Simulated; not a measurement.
# MnSi (P2_13): phonons up a ladder of methods, part 3 of 3

Which level is worth its cost for the vibrations of MnSi (P2_13)?

DFT PBEsol, scalar-relativistic, plane waves, PAW (the session's first sound run).

So far, highest optical mode at the zone centre (no LO-TO term) (cm⁻¹): step 5 (phonons at this level, level PBEsol, PAW) 481; step 7 (LDA, PAW, cell volume -2.8 %, other starting moments) 489; step 9 (PBE, PAW, cell volume +3.2 %, other starting moments) 463.

The database entry behind the starting cell differs from later determinations by our own check (0.1 to 0.3 % short, probably kX units), so it need not match the best structure at ambient conditions.

### Step 10. Relaxation at the next level, level PBE+D3(BJ), PAW, dispersion d3bj

PBE is the common GGA; it tends to give cells a little large. A dispersion correction is added, which pulls weakly bound parts together and so changes the cell and the soft modes. The cell is relaxed at this level first, starting from the base cell; the level goes from PBEsol, PAW to PBE+D3(BJ), PAW. More than one thing changes, so a shift can't be laid on one alone.

This step: DFT PBE+D3(BJ), scalar-relativistic, plane waves, PAW.

Input file input.yaml:

```yaml
crystal:
  lattice:
    - [4.47020341, 0.0, 0.0]
    - [0.0, 4.47020341, 0.0]
    - [0.0, 0.0, 4.47020341]
  atoms:
    - { symbol: Mn, position: [0.1370917753, 0.1370917753, 0.1370917753], spin: 0.98 }
    - { symbol: Mn, position: [0.3629082247, 0.8629082247, 0.6370917753], spin: 0.98 }
    - { symbol: Mn, position: [0.6370917753, 0.3629082247, 0.8629082247], spin: 0.98 }
    - { symbol: Mn, position: [0.8629082247, 0.6370917753, 0.3629082247], spin: 0.98 }
    - { symbol: Si, position: [0.8453578294, 0.8453578294, 0.8453578294] }
    - { symbol: Si, position: [0.6546421706, 0.1546421706, 0.3453578294] }
    - { symbol: Si, position: [0.3453578294, 0.6546421706, 0.1546421706] }
    - { symbol: Si, position: [0.1546421706, 0.3453578294, 0.6546421706] }
kpoints:
  mp_grid: { grid: [8, 8, 8] }
hamiltonian:
  xc: pbe
  dispersion: d3bj
scf:
  occupations: { method: gaussian, width: 0.15 }
output:
  forces: true
  stress: true
  eigenvalues: true
  populations: true
magnetization:
  spin_polarized: true
relax:
  adjacent_minimum: "off"
  f_tol: 0.001
  max_steps: 60
  cell: { stress_tol: 0.01 }
```

Started as:

```
> dft run input.yaml --threads 16 --pin off --max-ram 61440MiB --backend cuda --events-out ev --progress --plain --runs-dir out
```

Numbers of over 12 decimals in the logs are rounded to 6 here.

Output:

```text
[...]
GPU FFT provider: cuFFT
GPU libraries: cuBLAS 13.8.1, cuFFT 12.4.0, cuSOLVER 12.3.2
[...]
Crystal: 8 atoms, lattice volume = 89.327 Å³
Basis set: ecut = 420 eV, 1743 PW (Γ), exchange–correlation on 60×60×60 points (8 copies of the dense FFT grid, shifted against one another)
[...]
--- Löwdin populations: 8 sites ---
  site symbol       q [e]    m [muB]
     0     Mn     14.7011     1.0186
     1     Mn     14.7011     1.0186
     2     Mn     14.7011     1.0186
     3     Mn     14.7011     1.0186
     4     Si      4.0612    -0.0865
     5     Si      4.0612    -0.0865
     6     Si      4.0612    -0.0865
     7     Si      4.0612    -0.0865
  spilling = 0.012506 (of n_electrons = 76.000000)
[key lines of the parts left out:]
SCF converged after 6 iterations
Magnetization: 3.7251 μB (39.8626 up, 36.1374 down)
Free energy (F): -18145.907144 eV
Fermi energy:    16.658279 eV
P = ⅓ Tr σ = -0.0001 GPa (-0.001 kbar)
```

Wall time 4.1 s (1 × NVIDIA GB200 with 16 threads of Arm Neoverse V2, shared host); peak memory 1.1 GiB.

Little changed from the start: no atom moved by 0.005 Å and no cell edge by 0.1 %.

The volume is 11.17 Å³/atom, +0.1 % against the base level.

### Step 11. Phonons at this level, level PBE+D3(BJ), PAW, dispersion d3bj

Phonons at this level's own cell.

Input file input.yaml:

```yaml
crystal:
  lattice:
    - [4.4712241558, 0.0, 0.0]
    - [0.0, 4.4712241558, 0.0]
    - [0.0, 0.0, 4.4712241558]
  atoms:
    - { symbol: Mn, position: [0.1373173882, 0.1373173882, 0.1373173882], spin: 1.02 }
    - { symbol: Mn, position: [0.3626826118, 0.8626826118, 0.6373173882], spin: 1.02 }
    - { symbol: Mn, position: [0.6373173882, 0.3626826118, 0.8626826118], spin: 1.02 }
    - { symbol: Mn, position: [0.8626826118, 0.6373173882, 0.3626826118], spin: 1.02 }
    - { symbol: Si, position: [0.8455373294, 0.8455373294, 0.8455373294] }
    - { symbol: Si, position: [0.6544626706, 0.1544626706, 0.3455373294] }
    - { symbol: Si, position: [0.3455373294, 0.6544626706, 0.1544626706] }
    - { symbol: Si, position: [0.1544626706, 0.3455373294, 0.6544626706] }
kpoints:
  mp_grid: { grid: [8, 8, 8] }
hamiltonian:
  xc: pbe
  dispersion: d3bj
scf:
  occupations: { method: gaussian, width: 0.15 }
output:
  eigenvalues: true
  populations: true
magnetization:
  spin_polarized: true
phonons:
  method: dfpt
```

Output:

```text
[...]
Crystal: 8 atoms, lattice volume = 89.388 Å³
Basis set: ecut = 420 eV, 1743 PW (Γ), exchange–correlation on 60×60×60 points (8 copies of the dense FFT grid, shifted against one another)
Bands: 49, of which v1, the nominal top of the filled ones, is band 38 counted from 1 (37 counted from 0)
Symmetry: 12 space group operations
[...]
k-points: 45 of 512 (time reversal used)
[...]
--- Löwdin populations: 8 sites ---
  site symbol       q [e]    m [muB]
     0     Mn     14.7011     1.0186
     1     Mn     14.7011     1.0186
     2     Mn     14.7011     1.0186
     3     Mn     14.7011     1.0186
     4     Si      4.0612    -0.0865
     5     Si      4.0612    -0.0865
     6     Si      4.0612    -0.0865
     7     Si      4.0612    -0.0865
  spilling = 0.012506 (of n_electrons = 76.000000)
[key lines of the parts left out:]
SCF converged after 6 iterations
Magnetization: 3.7251 μB (39.8626 up, 36.1374 down)
Free energy (F): -18145.907144 eV
Fermi energy:    16.658279 eV
```

Run time: 8.6 s. Hardware: 1 × NVIDIA GB200 with 16 threads; peak memory 3.8 GiB.

The highest optical mode at the zone centre (no LO-TO term) is 485.6 cm⁻¹, +5.0 cm⁻¹ against the base run, at a volume +0.1 % from the base. Acoustic zeros apart, the lowest mode solved is real, 216 cm⁻¹.

### Step 12. Side by side

Times are for 1 × NVIDIA GB200 with 16 threads of Arm Neoverse V2, shared host. Results by setting:

| no. | level | highest optical mode at the zone centre (no LO-TO term) (cm⁻¹) | volume per atom (Å³) | lowest optical zone-centre mode (cm⁻¹) | time | memory (GiB) |
| --- | --- | --- | --- | --- | --- | --- |
| 1 | PBEsol, PAW | 480.5 | 11.17 | 214.6 | 9 s | 3.7 |
| 2 | LDA, PAW | 489.1 | 10.85 | 212 | 8.7 s | 3.5 |
| 3 | PBE, PAW | 462.7 | 11.52 | 209.2 | 10 s | 3.7 |
| 4 | PBE+D3(BJ), PAW | 485.6 | 11.17 | 216.1 | 8.6 s | 3.8 |

### Step 13. The ladder

All rungs together, with their cost.

Cost is the CPU time of the rung's last relaxation and its phonon run, without the time of the graphics card. Ladder, by row:

| level | volume (Å³/atom) | gap on mesh (eV) | highest optical mode at Γ (cm⁻¹) | lowest solved mode, acoustic zeros apart (cm⁻¹) | highest frequency (cm⁻¹) | zero-point energy (eV/cell) | mean ε∞ | core-minutes |
| --- | --- | --- | --- | --- | --- | --- | --- | --- |
| PBEsol, PAW | 11.17 | 0 | 480.5 | 214.6 | – | – | – | 1 |
| LDA, PAW | 10.85 | 0 | 489.1 | 212 | – | – | – | 1.2 |
| PBE, PAW | 11.52 | 0 | 462.7 | 209.2 | – | – | – | 1.2 |
| PBE+D3(BJ), PAW | 11.17 | 0 | 485.6 | 216.1 | – | – | – | 1 |

### Step 14. Summary of results

```yaml
highest_optical_mode_at_the_zone_centre_no_lo_to_term_pbesol_paw: 481 cm⁻¹
highest_optical_mode_at_the_zone_centre_no_lo_to_term_lda_paw: 489 cm⁻¹
highest_optical_mode_at_the_zone_centre_no_lo_to_term_pbe_paw: 463 cm⁻¹
highest_optical_mode_at_the_zone_centre_no_lo_to_term_pbe_d3_bj_paw: 486 cm⁻¹
```

Across the rungs the highest optical mode at the zone centre (no LO-TO term) spans 463 cm⁻¹ (PBE, PAW) to 489 cm⁻¹ (LDA, PAW), a spread of 5.5 % of the base value, while the cell spans 10.85 (LDA, PAW) to 11.52 Å³/atom (PBE, PAW). The lowest optical mode at Γ spans 209 cm⁻¹ (PBE, PAW) to 216 cm⁻¹ (PBE+D3(BJ), PAW). The ferromagnetic order comes from parallel starting moments and need not be the ground state. With no gap, or one that is small against the smearing, the frequencies hang on the k mesh and the smearing, most of all near Kohn anomalies. In the phonons the program treats the change of the C6 weights of the dispersion term with coordination only in part. These are harmonic frequencies at zero temperature: anharmonic shifts, linewidths and thermal expansion are left out.

Computed beside measured:

| quantity | measured | PBEsol, PAW | LDA, PAW | PBE, PAW | PBE+D3(BJ), PAW |
| --- | --- | --- | --- | --- | --- |
| Raman mode, E (lower) (cm⁻¹) | 196.9 | 215 (+9.0 %) | 212 (+7.7 %) | 209 (+6.3 %) | 216 (+9.7 %) |
| Raman mode, E (upper) (cm⁻¹) | 323.4 | 347 (+7.3 %) | 355 (+9.8 %) | 333 (+3.1 %) | 351 (+8.7 %) |

Measured values from arxiv:1401.2003 (2014).

How well it matches: For the Raman mode, of the levels listed nearest comes PBE, PAW (+6.3 %) and farthest PBE+D3(BJ), PAW (+9.7 %). For the Raman mode, of the levels listed nearest comes PBE, PAW (+3.1 %) and farthest LDA, PAW (+9.8 %). 5 further measured lines are left out: they lack a usable label, or no computed mode of their label or degeneracy could be paired (by label, or within 15 % without labels). The magnetic state of these runs (an ordered one) need not be that of the sample, so the match is not graded. Zero-point motion and thermal expansion (measured at up to 17 K) are not in the computed Raman mode.

[Logs are printed without paths, hosts, clocks, repeated set-up lines and the standing remarks that a program may print on its own settings, such as how far it seeks lower states.]

[Hosts, paths, dates, database ids (printed as entryN), source tags and the programs' standing remarks are cut or masked in the printed files.]
